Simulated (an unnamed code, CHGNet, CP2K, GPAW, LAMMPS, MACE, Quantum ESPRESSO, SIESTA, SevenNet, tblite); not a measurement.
# Glassy 62SiO2-21B2O3-8Na2O-8MgO (mol %) (80 atoms) in CP2K

Wanted: CP2K inputs and outputs for glassy 62SiO2-21B2O3-8Na2O-8MgO (mol %) (80 atoms), checked against a plane-wave reference.

Calculated with CP2K 2026.2; the method is named at each step.

## 1. The structure

The cell holds 80 atoms: 15 Si, 10 B, 4 Na, 2 Mg and 49 O. Cell: a = 9.864 Å, b = 9.864 Å, c = 9.864 Å, α = 90.0°, β = 90.0°, γ = 90.0°. 80 atoms (15 Si, 10 B, 4 Na, 2 Mg, 49 O) placed at random at 2.23 g/cm³, melted at 3000 K for 20 ps at fixed volume with the Buckingham and Coulomb pair potential of Guillot and Sator (Geochim. Cosmochim. Acta 71, 1249 (2007)) with the boron terms of Wang et al. (J. Non-Cryst. Solids 498, 294 (2018)). Quenched from 3000 K to 300 K at 50 K/ps and fixed volume, held 10 ps at zero pressure, then minimised at fixed cell.

The yardstick, on the same geometry:

* method: Kohn-Sham DFT, PBE, SSSP efficiency 1.3.0 pseudopotentials, plane waves (Quantum ESPRESSO 7.5); sssp-pbe-1.3.0-efficiency, cutoffs 60/480 Ry, Γ point
* r.m.s. force component: 0.8815 eV/Å
* longest force: 3.856 eV/Å
* pressure: 0.0683 GPa
* gap (highest filled to lowest empty level): 1.804 eV
* time: 1.8 min on 4 MPI ranks of Arm Neoverse V2, shared host
* CPU time: 7.4 min

## 2. PBE, DZVP-MOLOPT-SR, 1200/50 Ry, OT DIIS

Method: Kohn-Sham DFT, PBE, GTH-PBE pseudopotentials, Gaussian and plane waves, DZVP-MOLOPT-SR-GTH, orbital transformation.

Input file input.inp:

```
&GLOBAL
  PROJECT cell
  RUN_TYPE ENERGY_FORCE
  PRINT_LEVEL LOW
&END GLOBAL
&FORCE_EVAL
  METHOD QS
  STRESS_TENSOR ANALYTICAL
  &DFT
    BASIS_SET_FILE_NAME BASIS_MOLOPT
    POTENTIAL_FILE_NAME GTH_POTENTIALS
    &MGRID
      CUTOFF 1200
      REL_CUTOFF 50
      NGRIDS 5
    &END MGRID
    &QS
      EPS_DEFAULT 1.0E-12
    &END QS
    &SCF
      SCF_GUESS ATOMIC
      EPS_SCF 1.0E-06
      MAX_SCF 30
      &OT
        MINIMIZER DIIS
        PRECONDITIONER FULL_ALL
        ENERGY_GAP 0.001
      &END OT
      &OUTER_SCF
        EPS_SCF 1.0E-06
        MAX_SCF 8
      &END OUTER_SCF
      &PRINT
        &RESTART OFF
        &END RESTART
      &END PRINT
    &END SCF
    &XC
      &XC_FUNCTIONAL PBE
      &END XC_FUNCTIONAL
    &END XC
    &PRINT
      &MULLIKEN ON
      &END MULLIKEN
      &HIRSHFELD ON
        SHAPE_FUNCTION DENSITY
      &END HIRSHFELD
      &MO_CUBES
        NHOMO 1
        NLUMO 4
        WRITE_CUBE F
      &END MO_CUBES
    &END PRINT
  &END DFT
  &SUBSYS
    &CELL
      A 9.86421 0.00000 0.00000
      B 0.00000 9.86421 0.00000
      C 0.00000 0.00000 9.86421
    &END CELL
    &TOPOLOGY
      COORD_FILE_NAME structure.xyz
      COORD_FILE_FORMAT XYZ
    &END TOPOLOGY
    &KIND Si
      BASIS_SET DZVP-MOLOPT-SR-GTH-q4
      POTENTIAL GTH-PBE-q4
    &END KIND
    &KIND B
      BASIS_SET DZVP-MOLOPT-SR-GTH-q3
      POTENTIAL GTH-PBE-q3
    &END KIND
    &KIND Na
      BASIS_SET DZVP-MOLOPT-SR-GTH-q9
      POTENTIAL GTH-PBE-q9
    &END KIND
    &KIND Mg
      BASIS_SET DZVP-MOLOPT-SR-GTH-q10
      POTENTIAL GTH-PBE-q10
    &END KIND
    &KIND O
      BASIS_SET DZVP-MOLOPT-SR-GTH-q6
      POTENTIAL GTH-PBE-q6
    &END KIND
  &END SUBSYS
  &PRINT
    &FORCES ON
    &END FORCES
    &STRESS_TENSOR ON
    &END STRESS_TENSOR
  &END PRINT
&END FORCE_EVAL
```

Input file structure.xyz:

```xyz
80

Si 3.39112 0.37671 5.01418
Si 0.17203 0.48808 2.84790
Si 6.67886 3.24039 4.77724
Si 8.90620 6.42061 1.05784
Si 9.13002 4.41512 3.38688
Si 4.23964 5.30596 4.45369
Si 1.35426 5.63237 5.19341
Si 6.92468 0.46766 1.79578
Si 0.81242 1.45211 5.82304
Si 1.90951 5.45451 0.49282
Si 7.39510 8.59114 6.59186
Si 2.27173 6.89784 7.84165
Si 1.14681 2.80952 1.30385
Si 0.16069 9.07014 8.03124
Si 6.05258 5.89022 1.40289
B 3.67215 6.85355 1.99178
B 4.32230 9.55556 2.43044
B 4.86592 7.21399 6.53188
B 8.76672 3.50268 6.82761
B 1.64653 8.23178 4.00941
B 5.44948 3.19097 7.85507
B 8.60544 9.15576 0.29652
B 9.02990 3.54184 9.42999
B 5.85668 1.00171 6.14876
B 6.53898 3.18081 0.63871
Na 2.75488 3.53316 7.33167
Na 5.24332 0.22066 8.91172
Na 6.99402 5.63404 8.03529
Na 4.22750 2.73426 2.24657
Mg 6.01914 7.98764 3.96117
Mg 2.21037 8.87453 1.26203
O 2.79236 4.85003 5.13057
O 6.93109 0.27679 6.82554
O 1.29951 6.30964 6.66742
O 9.82899 2.69283 6.42969
O 8.49269 0.48009 2.34413
O 7.98863 3.50939 0.48640
O 5.00934 4.42952 7.41996
O 7.38642 6.23694 0.49153
O 2.35478 6.78529 1.33088
O 0.04577 4.78197 4.77951
O 0.26752 1.14662 4.32467
O 0.27995 3.47348 2.52129
O 7.57621 3.62155 6.11916
O 6.40207 6.42061 2.89011
O 9.16040 8.01694 0.87515
O 3.80305 5.76297 2.94674
O 3.90988 0.06767 1.10242
O 1.41403 8.13067 8.50768
O 0.57686 0.20754 6.84270
O 2.36998 8.94467 4.96663
O 2.48036 5.65032 8.85826
O 0.99204 8.93076 2.99517
O 1.46878 6.87200 4.15846
O 1.17177 1.24841 1.76806
O 9.45702 0.01716 9.33322
[... 20 atom lines left out ...]
O 8.70260 8.24352 7.52225
O 7.25838 9.46471 0.41479
O 4.77073 0.06274 5.80045
O 5.85549 4.28580 1.29645
```

Command:

```sh
$ OMP_NUM_THREADS=2 cp2k.psmp -i input.inp > output.txt
```

Numbers of over 12 decimals in the logs are rounded to 6 here.

What it wrote:

```text
CP2K| version string:                                       CP2K version 2026.2
 CP2K| Input file name                                                 input.inp
 GLOBAL| Basis set file name                                        BASIS_MOLOPT
 GLOBAL| Potential file name                                      GTH_POTENTIALS
 GLOBAL| Run type                                                   ENERGY_FORCE
 GLOBAL| Total number of message passing processes                             1
 GLOBAL| Number of threads for this process                                    2
 TOTAL NUMBERS AND MAXIMUM NUMBERS
  Total number of            - Atomic kinds:                                   5
                             - Atoms:                                         80
                             - Shell sets:                                    80
                             - Shells:                                       400
                             - Primitive Cartesian functions:                387
                             - Cartesian basis functions:                   1090
                             - Spherical basis functions:                   1016
  Maximum angular momentum of- Orbital basis functions:                        2
                             - Local part of the GTH pseudopotential:          2
                             - Non-local part of the GTH pseudopotential:      2
 SCF PARAMETERS         Density guess:                                    ATOMIC
                        max_scf:                                              30
                        eps_scf:                                        1.00E-06
                        Outer loop SCF in use
                        eps_scf                                         1.00E-06
                        max_scf                                                8
 Extrapolation method: initial_guess
 Number of electrons:                                                        440
[... lines left out ...]
  Step     Update method      Convergence         Total energy    Change
[... lines left out ...]
  Total energy:                                             -1194.362537
[... lines left out ...]
                                         using   7 DIIS vectors
                                         safer DIIS on
  Preconditioner : FULL_ALL            : diagonalization, state selective
  Precond_solver : DEFAULT
  stepsize       :    0.15000000                  energy_gap     :    0.00100000
  eps_taylor     :   0.10000E-15                  max_taylor     :             4
  ----------------------------------- OT ---------------------------------------
  Step     Update method      Convergence         Total energy    Change
[...]
5 OT DIIS     0.15E+00     0.00000146     -1194.3637690435 -4.45E-08
     6 OT DIIS     0.15E+00     0.00000027     -1194.3637690609 -1.74E-08
  *** SCF run converged in     6 steps ***
  Electronic density on regular grids:       -440.0000000001       -0.0000000001
  Core density on regular grids:              439.9999999997       -0.0000000003
  Total charge density on r-space grids:       -0.0000000003
  Total charge density g-space grids:          -0.0000000003
  Overlap energy of the core charge distribution:               8.72943e-06
  Self energy of the core charge distribution:              -3049.712459
  Core Hamiltonian energy:                                    868.848977
  Hartree energy:                                            1237.868953
  Exchange-correlation energy:                               -251.369249
  Total energy:                                             -1194.363769
  outer SCF iter =    2 RMS gradient =   0.27E-06 energy =      -1194.3637690609
  outer SCF loop converged in   2 iterations or   36 steps
 !-----------------------------------------------------------------------------!
                     Mulliken Population Analysis
 #  Atom  Element  Kind  Atomic population                           Net charge
       1     Si       1          3.197720                              0.802280
       2     Si       1          3.088908                              0.911092
       3     Si       1          3.149022                              0.850978
[...]
79     O        5          6.452706                             -0.452706
      80     O        5          6.441980                             -0.441980
 # Total charge                            440.000000                 -0.000000
 !-----------------------------------------------------------------------------!
 !-----------------------------------------------------------------------------!
                           Hirshfeld Charges
  #Atom  Element  Kind  Ref Charge     Population                    Net charge
      1       Si     1       4.000          3.476                         0.524
      2       Si     1       4.000          3.426                         0.574
      3       Si     1       4.000          3.438                         0.562
[...]
79       O      5       6.000          6.254                        -0.254
     80       O      5       6.000          6.282                        -0.282
  Total Charge                                                           -0.000
 !-----------------------------------------------------------------------------!
  Eigenvalues of the occupied subspace spin            1
      -2.67118747     -2.59126050     -1.78480512     -1.76614978
      -1.75399783     -1.74393227     -1.44855294     -1.44788116
      -1.44373975     -1.36857146     -1.36699734     -1.36502308
[...]
0.13311229      0.13403681      0.14216996      0.16750885
 Fermi Energy [eV] :    4.558148
  Using OT eigensolver for additional unoccupied orbitals spin            1
  Lowest Eigenvalues of the unoccupied subspace spin            1
 OT| Eigensolver reached convergence in 271 iterations
       0.22389178      0.26584369      0.28224318      0.29458599
 HOMO - LUMO gap [eV] :    1.534258
 ENERGY| Total FORCE_EVAL ( QS ) energy [hartree]          -1194.363769
 FORCES| Atomic forces [hartree/bohr]
 FORCES|   Atom     x               y               z               |f|
 FORCES|      1  1.02968994E-02 -1.79411998E-02 -2.68283641E-02   3.38773362E-02
 FORCES|      2 -2.03419474E-02  1.54209744E-02  4.20688549E-02   4.92076196E-02
 FORCES|      3  9.31138088E-03 -2.12866855E-02  2.13915064E-02   3.15819781E-02
[...]
FORCES|     79 -2.19056677E-02 -1.62831022E-02  2.46542421E-03   2.74057661E-02
 FORCES|     80 -1.12809856E-02 -1.70257786E-02  7.81202041E-03   2.18669942E-02
 FORCES| Sum     3.76384908E-03 -2.62200121E-04  1.33920226E-02
 FORCES| Total atomic force                                       1.39133597E-02
 STRESS| Analytical stress tensor [bar]
 STRESS|                        x                   y                   z
 STRESS|      x       -9.95032585058E+03   1.28453212161E+02  -7.40603453402E+03
 STRESS|      y        1.28453212161E+02   4.16328754245E+03   4.56118492254E+03
 STRESS|      z       -7.40603453402E+03   4.56118492254E+03   2.96760002156E+04
 STRESS| 1/3 Trace                                             7.96298730248E+03
```

Banners, paths, timers and routine set-up lines are dropped from the logs unmarked, and long logs keep their key lines alone; longer cuts are marked.

Compared with the plane-wave run:

| Property | Result |
| --- | --- |
| r.m.s. force component | 0.9469 eV/Å |
| r.m.s. difference of force components | 144.4 meV/Å |
| longest difference of force vectors | 876.1 meV/Å |
| force difference over r.m.s. force | 16.38 % |
| slope of forces against the reference's | 1.063 |
| correlation of force components | 0.9901 |
| gap (highest filled to lowest empty level) | 1.534 eV |
| gap difference | -0.2696 eV |
| pressure | 0.7963 GPa |
| pressure difference | 0.728 GPa |

Length of the force difference by element (eV/Å):

| element | atoms | mean | most |
| --- | --- | --- | --- |
| B | 10 | 0.17 | 0.25 |
| Mg | 2 | 0.65 | 0.88 |
| Na | 4 | 0.26 | 0.31 |
| O | 49 | 0.21 | 0.44 |
| Si | 15 | 0.19 | 0.43 |

The surroundings of Mg30, picked at random, nearest first, numbered as they follow in the input and with coordinates relative to it.

| atom | x | y | z | distance (Å) | bonds | Hirshfeld charge (e) | Fx | Fy | Fz (eV/Å) |
| --- | --- | --- | --- | --- | --- | --- | --- | --- | --- |
| Mg30 | 0.00 | 0.00 | 0.00 | 0.00 | 4 | 0.52 | 1.45 | -0.43 | 0.21 |
| O45 | 0.38 | -1.57 | -1.07 | 1.94 | 2 | -0.43 | 0.08 | -0.16 | -0.25 |
| O73 | 1.64 | 0.40 | 1.05 | 1.99 | 2 | -0.44 | -0.30 | -0.40 | 0.68 |
| O59 | -0.24 | 1.53 | -1.35 | 2.05 | 3 | -0.23 | 1.74 | 0.10 | 0.60 |
| O76 | -1.26 | -1.33 | 1.29 | 2.24 | 3 | -0.21 | 0.58 | 0.82 | 0.46 |
| O74 | -2.24 | 0.18 | -1.30 | 2.59 | 3 | -0.24 | -0.93 | -0.27 | 1.20 |
| B17 | -1.70 | 1.57 | -1.53 | 2.77 | 4 | 0.18 | -1.09 | -0.33 | -2.08 |
| B18 | -1.15 | -0.77 | 2.57 | 2.92 | 3 | 0.33 | -0.13 | -0.49 | 0.16 |
| O79 | -1.25 | 1.94 | 1.84 | 2.95 | 2 | -0.25 | -1.13 | -0.84 | 0.13 |
| Si11 | 1.38 | 0.60 | 2.63 | 3.03 | 4 | 0.46 | 0.35 | 1.80 | -3.64 |
| O66 | 0.10 | -0.36 | 3.02 | 3.04 | 3 | -0.23 | -1.55 | -1.19 | 1.38 |

Forces lie 16 % from the reference's.

The forces add up to 0.72 eV/Å instead of zero, usually a sign of too coarse a grid.

## 3. PBE, DZVP-MOLOPT-SR, 1200/50 Ry, TC2 filter 1e-06, SCF 1e-06

Method: Kohn-Sham DFT, PBE, GTH-PBE pseudopotentials, Gaussian and plane waves, DZVP-MOLOPT-SR-GTH, linear-scaling purification of the density matrix.

Edit input.inp of step 2 so:

```diff
@@ -17,22 +17,14 @@
     &QS
-      EPS_DEFAULT 1.0E-12
+      EPS_DEFAULT 1.0E-10
+      LS_SCF T
     &END QS
-    &SCF
-      SCF_GUESS ATOMIC
+    &LS_SCF
+      PURIFICATION_METHOD TC2
+      EPS_FILTER 1.0E-06
       EPS_SCF 1.0E-06
-      MAX_SCF 30
-      &OT
-        MINIMIZER DIIS
-        PRECONDITIONER FULL_ALL
-        ENERGY_GAP 0.001
-      &END OT
-      &OUTER_SCF
-        EPS_SCF 1.0E-06
-        MAX_SCF 8
-      &END OUTER_SCF
-      &PRINT
-        &RESTART OFF
-        &END RESTART
-      &END PRINT
-    &END SCF
+      MAX_SCF 60
+      S_PRECONDITIONER ATOMIC
+      MIXING_FRACTION 0.45
+      REPORT_ALL_SPARSITIES F
+    &END LS_SCF
     &XC
@@ -44,10 +36,2 @@
       &END MULLIKEN
-      &HIRSHFELD ON
-        SHAPE_FUNCTION DENSITY
-      &END HIRSHFELD
-      &MO_CUBES
-        NHOMO 1
-        NLUMO 4
-        WRITE_CUBE F
-      &END MO_CUBES
     &END PRINT
```

structure.xyz is that of step 2.

What it wrote:

```text
CP2K| version string:                                       CP2K version 2026.2
 CP2K| Input file name                                                 input.inp
 GLOBAL| Basis set file name                                        BASIS_MOLOPT
 GLOBAL| Potential file name                                      GTH_POTENTIALS
 GLOBAL| Run type                                                   ENERGY_FORCE
 GLOBAL| Total number of message passing processes                             1
 GLOBAL| Number of threads for this process                                    2
[... lines left out ...]
 Re-scaling the density matrix to get the right number of electrons
[... lines left out ...]
 SCF run converged in     8 steps.
[... lines left out ...]
      80     O        5          6.442275                             -0.442275
 # Total charge                            440.000004                 -0.000004
 !-----------------------------------------------------------------------------!
 ENERGY| Total FORCE_EVAL ( QS ) energy [hartree]          -1194.363526
 FORCES| Atomic forces [hartree/bohr]
 FORCES|   Atom     x               y               z               |f|
 FORCES|      1  1.01162331E-02 -1.78519641E-02 -2.68126109E-02   3.37630996E-02
 FORCES|      2 -2.08249815E-02  1.52762337E-02  4.23529718E-02   4.96066264E-02
 FORCES|      3  9.34559514E-03 -2.13374000E-02  2.12667454E-02   3.15420235E-02
[...]
FORCES|     79 -2.17702640E-02 -1.64000456E-02  2.79578194E-03   2.73993118E-02
 FORCES|     80 -1.14381208E-02 -1.71671712E-02  7.43143896E-03   2.19264374E-02
 FORCES| Sum     3.76559942E-03 -2.60505977E-04  1.33939725E-02
 FORCES| Total atomic force                                       1.39156783E-02
 STRESS| Analytical stress tensor [bar]
 STRESS|                        x                   y                   z
 STRESS|      x       -9.16687477466E+03   1.16652448100E+02  -7.37113840917E+03
 STRESS|      y        1.16652448100E+02   4.32654891471E+03   4.91960638107E+03
 STRESS|      z       -7.37113840917E+03   4.91960638107E+03   2.98921681571E+04
 STRESS| 1/3 Trace                                             8.35061409905E+03
```

Hardware: 2 threads.

Against the reference:

```yaml
r_m_s_force_component: 0.961 eV/Å
r_m_s_difference_of_force_components: 159.5 meV/Å
longest_difference_of_force_vectors: 881.7 meV/Å
force_difference_over_r_m_s_force: 18.09 %
slope_of_forces_against_the_reference_s: 1.078
correlation_of_force_components: 0.9887
pressure: 0.8351 GPa
pressure_difference: 0.7668 GPa
energy_less_the_same_level_run_s: 0.0827 meV/atom
r_m_s_force_difference_from_the_same_level_run: 50.13 meV/Å
```

Against the first run (16 %), the force difference from the reference is 18 % (8 SCF steps against 36).

The forces add up to 0.72 eV/Å instead of zero, usually a sign of too coarse a grid.

[end of part 1 of 2]

[Also dropped from logs without a mark: logging warnings of Python, and SIESTA's first energy breakdown and zero terms.]

[Logs are printed without paths, hosts, clocks, repeated set-up lines and the standing remarks that a program may print on its own settings, such as how far it seeks lower states.]

[Hosts, paths, dates, database ids (printed as entryN), source tags and the programs' standing remarks are cut or masked in the printed files.]
